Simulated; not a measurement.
# LaTiO3 (Pm-3m): a soft mode frozen in, part 2 of 3

Aim: this structure of LaTiO3 (Pm-3m) is to be tested for unstable modes, and one is followed downhill.

DFT PBEsol, scalar-relativistic, plane waves, PAW; PAW set soft_1.

So far, highest frequency on the path or at a solved wavevector (cm⁻¹): step 2 (the dispersion) 766. Also lowest frequency on the path (cm⁻¹): step 2 -146.

## 4. The mode frozen in, largest atomic shift 0.32 Å

The atoms are moved along the unstable eigenvector, the largest shift by 0.32 Å, with the cell fixed.

input.yaml

```yaml
crystal:
  lattice:
    - [3.9058191883, 3.9058191883, 0.0]
    - [3.9058191883, 0.0, 3.9058191883]
    - [3.9058191883, 0.0, -3.9058191883]
  atoms:
    - { symbol: La, position: [0.0, 0.0, 0.0] }
    - { symbol: La, position: [0.0, 0.5, 0.5] }
    - { symbol: Ti, position: [0.5, 0.25, 0.75] }
    - { symbol: Ti, position: [0.5, 0.75, 0.25] }
    - { symbol: O, position: [0.4420674232, 0.0, 1.0] }
    - { symbol: O, position: [0.5579325768, 0.5, 0.5] }
    - { symbol: O, position: [0.5579325768, 0.4420674232, 0.0] }
    - { symbol: O, position: [0.4420674232, 0.0579325768, 0.5] }
    - { symbol: O, position: [0.0, -0.0579325768, 0.5] }
    - { symbol: O, position: [0.0, 0.5579325768, 0.0] }
kpoints:
  mp_grid: { grid: [10, 10, 10] }
hamiltonian:
  xc: pbesol
  pseudopotentials: { kind: paw, paw: { folder: soft_1 }, xc_functional: pbe }
scf:
  occupations: { method: methfessel_paxton, width: 0.2 }
output:
  forces: true
  stress: true
  eigenvalues: true
```

Run with:

```sh
$ dft run input.yaml --threads 4 --pin off --max-ram 10240MiB --backend cpu --events-out ev --progress --plain --runs-dir out
```

Numbers of over 12 decimals in the logs are rounded to 6 here.

What it wrote:

```text
[...]
Crystal: 10 atoms, lattice volume = 119.170 Å³
Basis set: ecut = 420 eV, 2277 PW (Γ), exchange–correlation on 80×80×80 points (8 copies of the dense FFT grid, shifted against one another)
Bands: 51, of which v1, the nominal top of the filled ones, is band 41 counted from 1 (40 counted from 0)
Symmetry: 12 space group operations
[...]
k-points: 116 of 1000
[...]
k-point 0: bands = [... 37 lower, 11.3303, 11.3303, 11.4705, 14.6829, 14.6829, 14.7573, 15.8990, 15.8990, ... 16 higher]
  k-point 1: bands = [... 37 lower, 11.2859, 11.2859, 11.3097, 14.8020, 14.8020, 14.8402, 15.9432, 15.9432, ... 16 higher]
  k-point 2: bands = [... 37 lower, 10.9500, 11.1617, 11.1617, 15.0648, 15.0708, 15.0708, 16.0987, 16.0987, ... 16 higher]
  k-point 115: bands = [... 37 lower, 10.5518, 10.9683, 10.9683, 15.6187, 15.6187, 16.1005, 16.1005, 16.3495, ... 16 higher]
[key lines of the parts left out:]
SCF converged after 9 iterations
Free energy (F): -20653.589048 eV
Fermi energy:    15.431986 eV
P = ⅓ Tr σ = 1.2617 GPa (12.617 kbar)
```

Run time: 9.5 s. Hardware: 4 threads of Intel Xeon 6975P-C (Granite Rapids), shared host; peak memory 0.99 GiB.

This step gave:

- pressure: 1.262 GPa
- energy from the undistorted cell: -19.45 meV/atom

The energy, extrapolated to zero smearing, is -19.45 meV/atom against the undistorted cell.

The run ends at a pressure of 1.26 GPa, with forces up to 0.041 eV/Å.

## 5. Energy along the mode, all amplitudes (two of the runs are shown above)

An imaginary frequency means negative curvature, so the energy should fall and then rise again as anharmonic terms take over.

Numbers from this step:

- depth at the lowest point sampled: 19.45 meV/atom
- largest atomic shift at that point: 0.32 Å

Energy from the parent against largest atomic shift:

| largest atomic shift (Å) | energy from the parent (meV/atom) |
| --- | --- |
| 0.000 | 0 |
| 0.040 | -0.597 |
| 0.080 | -2.34 |
| 0.140 | -6.81 |
| 0.220 | -14.6 |
| 0.320 | -19.4 |
| 0.450 | 8.93 |

Displacement at unit largest shift by atom:

| atom | x (Å) | y (Å) | z (Å) | size |
| --- | --- | --- | --- | --- |
| La1 | 0.000 | 0.000 | 0.000 | 0.000 |
| La2 | 0.000 | 0.000 | 0.000 | 0.000 |
| Ti3 | 0.000 | 0.000 | 0.000 | 0.000 |
| Ti4 | 0.000 | 0.000 | 0.000 | 0.000 |
| O5 | -0.707 | -0.707 | 0.000 | 1.000 |
| O6 | 0.707 | 0.707 | 0.000 | 1.000 |
| O7 | 0.000 | 0.707 | -0.707 | 1.000 |
| O8 | 0.000 | -0.707 | 0.707 | 1.000 |
| O9 | -0.707 | 0.000 | -0.707 | 1.000 |
| O10 | 0.707 | 0.000 | 0.707 | 1.000 |

The lowest of the steps tried is at 0.32 Å, 19.4 meV/atom below the parent; the bottom of the well need not coincide with a step.

## 6. Relaxation from the frozen mode

Starting from the lowest point found, all atoms and the cell are let go, so that strain and other modes of the same symmetry can join in.

input.yaml, as its differences from that of step 4:

```diff
@@ -27 +27,10 @@
   eigenvalues: true
+  write_density: true
+  write_potential: true
+  elf: true
+  volumetric_format: npy
+relax:
+  adjacent_minimum: "off"
+  f_tol: 0.002
+  max_steps: 120
+  cell: { stress_tol: 0.03 }
```

What it wrote:

```text
[...]
Crystal: 10 atoms, lattice volume = 119.170 Å³
Basis set: ecut = 420 eV, 2277 PW (Γ), exchange–correlation on 80×80×80 points (8 copies of the dense FFT grid, shifted against one another)
Bands: 51, of which v1, the nominal top of the filled ones, is band 41 counted from 1 (40 counted from 0)
Symmetry: 12 space group operations
[...]
k-points: 116 of 1000
[...]
SCF iter   1: F=—  HF=-20654.017248 eV  |F-HF|=—  |Δ(HF+E_count)|=         —  Δρ=6.41e-2  dr2=4.43e0  ethr=3.10e-3  ⟨swp⟩=4.4  Hψ=41181  notcnv=0
[...]
SCF iter   9: F=-20653.589048 eV  HF=-20653.589048 eV  |F-HF|=2.10e-8  |Δ(HF+E_count)|=   5.76e-8  S|Δr|=    0.00e0  Δρ=5.18e-6  dr2=4.25e-8  ethr=1.22e-10  ⟨swp⟩=15.6  Hψ=52025  notcnv=0
SCF 1 converged in 9 iterations: F = -20653.589048 eV  dr2 = 4.25e-8
[...]
relax step   1: F+E_penalty+E_count = -20653.58904804 eV  Δ(F+E_penalty+E_count) = +0.000e0 eV  max|allowed force component| = 2.921e-2 eV/Å  Δτ_max = 0.0000 Å  P = +1.262 GPa  Ω = 119.170 Å³  (9 SCF iters, dr2 threshold 1.00e-7 eV, accepted)
Crystal: 10 atoms, lattice volume = 119.816 Å³
Basis set: ecut = 420 eV, 2343 PW (Γ), exchange–correlation on 80×80×80 points (8 copies of the dense FFT grid, shifted against one another)
Bands: 61, of which v1, the nominal top of the filled ones, is band 41 counted from 1 (40 counted from 0)
[...]
iter 1 solved again at ethr=7.04e-6 eV; its pass at ethr=3.10e-3 eV (dr2=5.77e-3 eV) is discarded
[...]
SCF iter   5: F=-20653.601792 eV  HF=-20653.601792 eV  |F-HF|=8.41e-9  |Δ(HF+E_count)|=   2.91e-7  S|Δr|=    0.00e0  Δρ=2.42e-5  dr2=4.31e-7  ethr=1.22e-9  ⟨swp⟩=12.9  Hψ=63859  notcnv=0
SCF 2 converged in 5 iterations: F = -20653.601792 eV  dr2 = 4.31e-7
relax step   2: F+E_penalty+E_count = -20653.60179172 eV  Δ(F+E_penalty+E_count) = -1.274e-2 eV  max|allowed force component| = 8.392e-3 eV/Å  Δτ_max = 0.0033 Å  P = -0.168 GPa  Ω = 119.816 Å³  energy of the carried Pulay correction = -1.549e-3 eV  (5 SCF iters, dr2 threshold 1.00e-6 eV, accepted)
Crystal: 10 atoms, lattice volume = 119.712 Å³
Basis set: ecut = 420 eV, 2331 PW (Γ), exchange–correlation on 80×80×80 points (8 copies of the dense FFT grid, shifted against one another)
[...]
SCF iter   4: F=-20653.602193 eV  HF=-20653.602193 eV  |F-HF|=1.11e-8  |Δ(HF+E_count)|=   1.09e-7  S|Δr|=    0.00e0  Δρ=6.17e-6  dr2=3.71e-8  ethr=1.46e-10  ⟨swp⟩=9.2  Hψ=42740  notcnv=0
SCF 3 converged in 4 iterations: F = -20653.602193 eV  dr2 = 3.71e-8
relax step   3: F+E_penalty+E_count = -20653.60219289 eV  Δ(F+E_penalty+E_count) = -4.012e-4 eV  max|allowed force component| = 3.705e-3 eV/Å  Δτ_max = 0.0015 Å  P = +0.033 GPa  Ω = 119.712 Å³  energy of the carried Pulay correction = -1.301e-3 eV  (4 SCF iters, dr2 threshold 1.20e-7 eV, accepted)
[...]
relax step   4: F+E_penalty+E_count = -20653.60201574 eV  Δ(F+E_penalty+E_count) = +1.772e-4 eV  max|allowed force component| = 4.315e-3 eV/Å  Δτ_max = 0.0041 Å  P = -0.050 GPa  Ω = 119.780 Å³  energy of the carried Pulay correction = -1.463e-3 eV  (6 SCF iters, dr2 threshold 4.20e-9 eV, rejected (line search))
[...]
relax step   5: F+E_penalty+E_count = -20653.60215819 eV  Δ(F+E_penalty+E_count) = +3.470e-5 eV  max|allowed force component| = 1.241e-4 eV/Å  Δτ_max = 0.0018 Å  P = -0.000 GPa  Ω = 119.740 Å³  energy of the carried Pulay correction = -1.367e-3 eV  (7 SCF iters, accepted)
[...]
relax step   6: F+E_penalty+E_count = -20653.60397764 eV  Δ(F+E_penalty+E_count) = -1.819e-3 eV  max|allowed force component| = 1.129e-4 eV/Å  Δτ_max = 0.0000 Å  P = +0.029 GPa  Ω = 119.740 Å³  stress off target by 6.09e-2 GPa  SCF on the basis re-selected at this cell (its energy is not comparable with the rows above)  (5 SCF iters)
[...]
relax step   7: F+E_penalty+E_count = -20653.60400090 eV  Δ(F+E_penalty+E_count) = -2.326e-5 eV  max|allowed force component| = 1.104e-4 eV/Å  Δτ_max = 0.0007 Å  P = +0.023 GPa  Ω = 119.739 Å³  energy of the carried Pulay correction = +8.104e-6 eV  (5 SCF iters, dr2 threshold 9.28e-9 eV, accepted)
[...]
relax step   8: F+E_penalty+E_count = -20653.60396779 eV  Δ(F+E_penalty+E_count) = +3.311e-5 eV  max|allowed force component| = 1.497e-5 eV/Å  Δτ_max = 0.0002 Å  P = +0.001 GPa  Ω = 119.754 Å³  energy of the carried Pulay correction = -2.963e-5 eV  (4 SCF iters, dr2 threshold 6.15e-9 eV, accepted)
[...]
SCF iter   1: F=—  HF=-20653.604041 eV  |F-HF|=—  |Δ(HF+E_count)|=         —  Δρ=6.53e-6  dr2=6.14e-9  ethr=6.37e-8  ⟨swp⟩=4.6  Hψ=48503  notcnv=0
eigensolver tolerance schedule: the retry pair's looser diagonalisation over-reported the residual by 8510.36 of it (diagonalisation noise at 0.21 of the residual, at the tolerance the schedule requests for it); recorded, not acted on — ethr = c·dr2/N_el stays at c = 1.0e-1
SCF iter   2: F=—  HF=-20653.604035 eV  |F-HF|=—  |Δ(HF+E_count)|=   5.62e-6  S|Δr|=    0.00e0  Δρ=3.33e-6  dr2=1.68e-9  ethr=7.49e-12  ⟨swp⟩=3.2  Hψ=16178  notcnv=0
[...]
SCF iter   5: F=-20653.604035 eV  HF=-20653.604035 eV  |F-HF|=3.64e-12  |Δ(HF+E_count)|=  7.28e-12  S|Δr|=    0.00e0  Δρ=6.86e-8  dr2=3.61e-12  ethr=1.00e-12  ⟨swp⟩=5.4  Hψ=26668  notcnv=0
SCF 9 converged in 5 iterations: F = -20653.604035 eV  dr2 = 3.61e-12
relax step   9: F+E_penalty+E_count = -20653.60403506 eV  Δ(F+E_penalty+E_count) = -6.727e-5 eV  max|allowed force component| = 1.532e-5 eV/Å  Δτ_max = 0.0000 Å  P = +0.001 GPa  Ω = 119.754 Å³  stress off target by 2.12e-3 GPa  SCF on the basis re-selected at this cell (its energy is not comparable with the rows above)  (5 SCF iters)
[...]
SCF converged after 5 iterations
[...]
Free energy (F): -20653.604035 eV
[...]
Internal energy: -20653.606782 eV  (E = F + TS)
E sigma→0 (E₀):  -20653.604722 eV
Entropy (-TS):   0.002747 eV (0.275 meV/atom)
Fermi energy:    15.337203 eV
[...]
--- Forces (eV/Å), atoms counted from 1 ---
  atom   1  La     0.00000000     0.00000000    -0.00000000
  atom   2  La    -0.00000000    -0.00000000     0.00000000
  atom   3  Ti    -0.00000000    -0.00000000    -0.00000000
  atom   4  Ti     0.00000000     0.00000000     0.00000000
  atom   5  O      0.00001532     0.00001532     0.00000000
  atom   6  O     -0.00001532    -0.00001532    -0.00000000
  atom   7  O      0.00000000    -0.00001532     0.00001532
  atom   8  O     -0.00000000     0.00001532    -0.00001532
  atom   9  O      0.00001532     0.00000000     0.00001532
  atom  10  O     -0.00001532    -0.00000000    -0.00001532
  max |Σ_I F_I| component: 6.07e-18 eV/Å
--- Stress (GPa, compression-positive) ---
        0.001051       0.001068       0.001068
        0.001068       0.001051      -0.001068
        0.001068      -0.001068       0.001051
  P = ⅓ Tr σ = 0.0011 GPa (0.011 kbar)
--- Band table (eV; the first three rows and the last of 116) ---
  k-point 0: bands = [... 37 lower, 11.2454, 11.2454, 11.4661, 14.6000, 14.6501, 14.6501, 15.8022, 15.8022, ... 16 higher]
  k-point 1: bands = [... 37 lower, 11.1969, 11.1969, 11.3029, 14.6880, 14.7567, 14.7567, 15.8586, 15.8586, ... 16 higher]
  k-point 2: bands = [... 37 lower, 10.9262, 11.0650, 11.0650, 14.9248, 14.9923, 14.9923, 16.0417, 16.0417, ... 16 higher]
  k-point 115: bands = [... 37 lower, 10.5204, 10.9122, 10.9122, 15.5116, 15.5116, 16.0161, 16.0161, 16.2525, ... 16 higher]
--- Relaxed structure (7 steps of the walk, 6 accepted, 2 SCFs on fresh bases) ---
  F+E_penalty+E_count = -20653.60403506 eV   max|allowed force component| = 1.532e-5 eV/Å   (the final SCF, on the basis selected at the relaxed cell)
  cell:  # Å, volume = 119.7538 Å³
    - [3.938219, 3.938219, -6.938893903907228e-18]
    - [3.938219, -6.938893903907228e-18, 3.938219]
    - [3.886501, 0.051718, -3.886501]
  atoms:
    - { symbol: La, position: [0, 0, 0] }
    - { symbol: La, position: [4.404571325722362e-19, 0.500000, 0.500000] }
    - { symbol: Ti, position: [0.500000, 0.250000, 0.75] }
    - { symbol: Ti, position: [0.500000, 0.75, 0.250000] }
    - { symbol: O, position: [0.441968, 1.6653345369377348e-16, 1.0] }
    - { symbol: O, position: [0.558032, 0.500000, 0.500000] }
    - { symbol: O, position: [0.558032, 0.441968, -5.551115123125783e-17] }
    - { symbol: O, position: [0.441968, 0.058032, 0.500000] }
    - { symbol: O, position: [-4.336808689942018e-19, -0.058032, 0.5] }
    - { symbol: O, position: [0.0, 0.558032, 0.0] }
```

The job ended after 62 s (4 threads; peak memory 1 GiB).

Step by step:

| step | energy less that of the first step (eV) | largest force component (eV/Å) | pressure (GPa) | volume (Å³) |
| --- | --- | --- | --- | --- |
| 1 | 0.0000 | 0.0292 | 1.26 | 119.17 |
| 2 | -0.0127 | 0.0084 | -0.17 | 119.82 |
| 3 | -0.0131 | 0.0037 | 0.03 | 119.71 |
| 4 | -0.0130 | 0.0043 | -0.05 | 119.78 |
| 5 | -0.0131 | 0.0001 | 0.00 | 119.74 |
| 6* | -0.0149 | 0.0001 | 0.03 | 119.74 |
| 7 | -0.0150 | 0.0001 | 0.02 | 119.74 |
| 8 | -0.0149 | 0.0000 | 0.00 | 119.75 |
| 9* | -0.0150 | 0.0000 | 0.00 | 119.75 |

Relaxation steps marked * repeat the geometry before them on a plane-wave basis chosen anew for their cell, so energy and pressure can jump there. Relaxation step 4 was tried and not accepted.

Forces are held to the 12 operations that the run works with; a distortion that breaks them can't arise in this run.

| conventional cell, symmetrised | before | after | change |
| --- | --- | --- | --- |
| a (Å) | 5.524 | 5.569 | +0.8 % |
| b (Å) | 5.524 | 5.569 | +0.8 % |
| c (Å) | 13.530 | 13.374 | -1.2 % |
| volume (Å³/atom) | 11.92 | 11.98 | +0.5 % |

Numbers from this step:

```yaml
pressure: 0.001051 GPa
volume_per_atom: 11.98 Å³
```

Valence density in the ac plane of the conventional cell at fractional y = 0.000, with atoms of La and Ti and O within 0.2 Å of it. It is the smooth field of the valence electrons, not physical close to the nuclei.

Values in units of 1e0 e/Å³, 24 rows by 15 columns, each cell a mean:
```
7.2 3.4 0.8 0.5 0.5 0.4 0.2 0.1 0.1 0.1 0.1 0.2 0.3 1.8 5.9
0.8 0.5 0.6 1.4 2.0 1.2 0.4 0.2 0.1 0.1 0.1 0.2 0.3 0.3 0.6
0.1 0.2 0.4 1.1 1.5 1.0 0.4 0.2 0.1 0.1 0.1 0.2 0.2 0.2 0.1
0.3 0.2 0.2 0.3 0.3 0.2 0.2 0.2 0.2 0.1 0.1 0.1 0.1 0.2 0.3
1.3 1.0 0.5 0.2 0.1 0.1 0.3 0.8 1.2 0.9 0.4 0.2 0.3 0.8 1.2
1.8 1.7 1.1 0.3 0.1 0.2 0.8 3.4 6.4 4.2 1.2 0.4 0.7 1.5 1.8
1.8 1.6 1.0 0.3 0.1 0.2 0.6 2.5 4.7 3.1 0.9 0.3 0.6 1.3 1.7
1.0 0.7 0.4 0.2 0.1 0.1 0.2 0.4 0.6 0.4 0.2 0.1 0.2 0.5 0.9
0.2 0.2 0.2 0.4 0.5 0.4 0.2 0.1 0.1 0.1 0.1 0.1 0.1 0.1 0.2
0.2 0.2 0.5 1.4 2.0 1.2 0.4 0.2 0.1 0.1 0.1 0.2 0.2 0.2 0.2
1.9 0.9 0.6 1.2 1.6 1.0 0.4 0.1 0.1 0.1 0.1 0.2 0.3 0.5 1.5
9.5 4.7 0.9 0.3 0.3 0.2 0.1 0.1 0.1 0.1 0.1 0.2 0.4 2.4 7.8
7.2 3.5 0.7 0.2 0.1 0.1 0.1 0.1 0.1 0.3 0.5 0.5 0.5 1.8 5.9
0.8 0.4 0.3 0.2 0.2 0.1 0.1 0.1 0.3 0.8 1.8 1.9 0.9 0.5 0.7
0.1 0.1 0.2 0.2 0.2 0.1 0.1 0.1 0.3 0.7 1.4 1.4 0.7 0.3 0.1
0.3 0.2 0.1 0.1 0.1 0.1 0.2 0.2 0.2 0.2 0.3 0.3 0.2 0.2 0.3
1.3 1.0 0.5 0.2 0.2 0.6 1.1 1.0 0.4 0.2 0.1 0.1 0.3 0.8 1.2
1.8 1.7 1.1 0.4 0.6 2.5 6.0 5.2 1.6 0.3 0.1 0.2 0.7 1.5 1.8
1.8 1.6 0.9 0.4 0.5 1.9 4.4 3.8 1.2 0.3 0.1 0.2 0.6 1.4 1.7
1.0 0.7 0.3 0.1 0.2 0.3 0.6 0.5 0.3 0.1 0.1 0.1 0.2 0.6 0.9
0.2 0.2 0.1 0.1 0.1 0.1 0.1 0.1 0.2 0.3 0.5 0.5 0.3 0.2 0.2
0.2 0.2 0.2 0.2 0.2 0.1 0.1 0.1 0.3 0.8 1.8 1.8 0.8 0.3 0.2
1.9 0.9 0.3 0.2 0.2 0.1 0.1 0.1 0.2 0.6 1.4 1.5 0.8 0.6 1.5
9.5 4.7 0.9 0.2 0.1 0.1 0.1 0.1 0.1 0.2 0.3 0.3 0.5 2.4 7.8
```
Columns run along a (5.6 Å), rows up along c (13.4 Å), edges of the conventional cell, whose origin can differ from the input's. Atoms in or near the plane, at fractional coordinates: La at (0.00, 0.75), La at (0.00, 0.25), Ti at (0.00, 0.50), Ti at (0.00, 0.00), O at (0.44, 0.25), O at (0.56, 0.75).

ELF in the ac plane of the conventional cell at fractional y = 0.000, with atoms of La and Ti and O within 0.2 Å of it. It is the smooth field of the valence electrons, not physical close to the nuclei.

Ten even steps from '_' (0.03) to '@' (0.82), each cell a mean:
```
%%**::==**++::________....++%%
--::++@@@@@@++..____::--::..::
__::**@@@@%%==..____..--::..__
--::::--++--........______..--
@@@@**..__..==##%%%%++..--%%@@
::##@@++__--%%@@**%%%%--**%%--
==%%@@==__::##@@%%@@%%::**@@**
%%##==......::++****--__::**%%
....--**##++::________..____..
__::**@@@@@@++..____::----..__
++--==%%@@%%++..____..--::::==
%%##--::==--..__________..**%%
%%##::....______..==**++::==%%
--..::----..____--##@@@@##::::
__..::--::______--##@@@@%%--__
--::______........::====::..--
@@%%++..--##%%%%++::____==%%@@
::**%%--**@@**##@@**..::%%@@==
==%%%%--++@@%%%%@@++__..%%@@**
%%##--__..++****--..__..::**%%
....__..________..==****==....
__..::----..____--%%@@@@%%==..
++--..::::..____--##@@@@**::==
%%%%--__..________::==--::**%%
```
Columns run along a (5.6 Å), rows up along c (13.4 Å), edges of the conventional cell, whose origin can differ from the input's. Atoms in or near the plane, at fractional coordinates: La at (0.00, 0.75), La at (0.00, 0.25), Ti at (0.00, 0.50), Ti at (0.00, 0.00), O at (0.44, 0.25), O at (0.56, 0.75).

Electrostatic potential energy in the ac plane of the conventional cell at fractional y = 0.000, with atoms of La and Ti and O within 0.2 Å of it. With pseudopotentials it is smooth inside the atoms' cores, unlike the true potential.

Ten even steps from '_' (-28 eV) to '@' (16 eV), each cell a mean:
```
__..++%%@@@@@@@@@@@@@@@@##--__
++##%%++--**@@@@@@@@@@@@@@%%**
@@@@@@##++##@@@@@@@@@@@@@@@@@@
##%%@@@@@@@@@@@@@@@@@@@@@@%%%%
..--**%%@@@@@@%%##%%@@@@##==::
++..::##@@@@%%::__..##%%++__--
--__--##@@@@@@--..--%%%%++....
--++##@@@@@@@@@@%%@@@@@@%%**==
%%@@@@@@@@@@@@@@@@@@@@@@@@@@%%
%%@@@@**--**@@@@@@@@@@@@@@@@@@
--++####++##@@@@@@@@@@@@%%**==
____++%%@@@@@@@@@@@@@@@@##::__
__..++@@@@@@@@@@@@@@@@@@##--__
++##%%@@@@@@@@@@@@%%====%%##**
@@@@@@@@@@@@@@@@@@%%****@@@@@@
##%%@@@@@@@@@@@@@@@@@@@@@@%%%%
..--**%%@@@@####@@@@@@@@##==::
++..::##%%--____++@@@@%%++__--
--__--##@@++..::##@@@@%%++....
--++##@@@@@@@@@@@@@@@@@@%%**==
%%@@@@@@@@@@@@@@@@@@@@@@@@@@%%
%%@@@@@@@@@@@@@@@@%%====%%@@@@
--++%%@@@@@@@@@@@@@@****%%**==
____++%%@@@@@@@@@@@@@@@@##::__
```
Columns run along a (5.6 Å; values clipped at the 3rd and 97th percentile), rows up along c (13.4 Å), edges of the conventional cell, whose origin can differ from the input's. Atoms in or near the plane, at fractional coordinates: La at (0.00, 0.75), La at (0.00, 0.25), Ti at (0.00, 0.50), Ti at (0.00, 0.00), O at (0.44, 0.25), O at (0.56, 0.75).

The distorted start has space group R-3c; the relaxation ends in R-3c.

(Part 2 of 3 ends here.)

[Logs are printed without paths, hosts, clocks, repeated set-up lines and the standing remarks that a program may print on its own settings, such as how far it seeks lower states.]

[Hosts, paths, dates, database ids (printed as entryN), source tags and the programs' standing remarks are cut or masked in the printed files.]
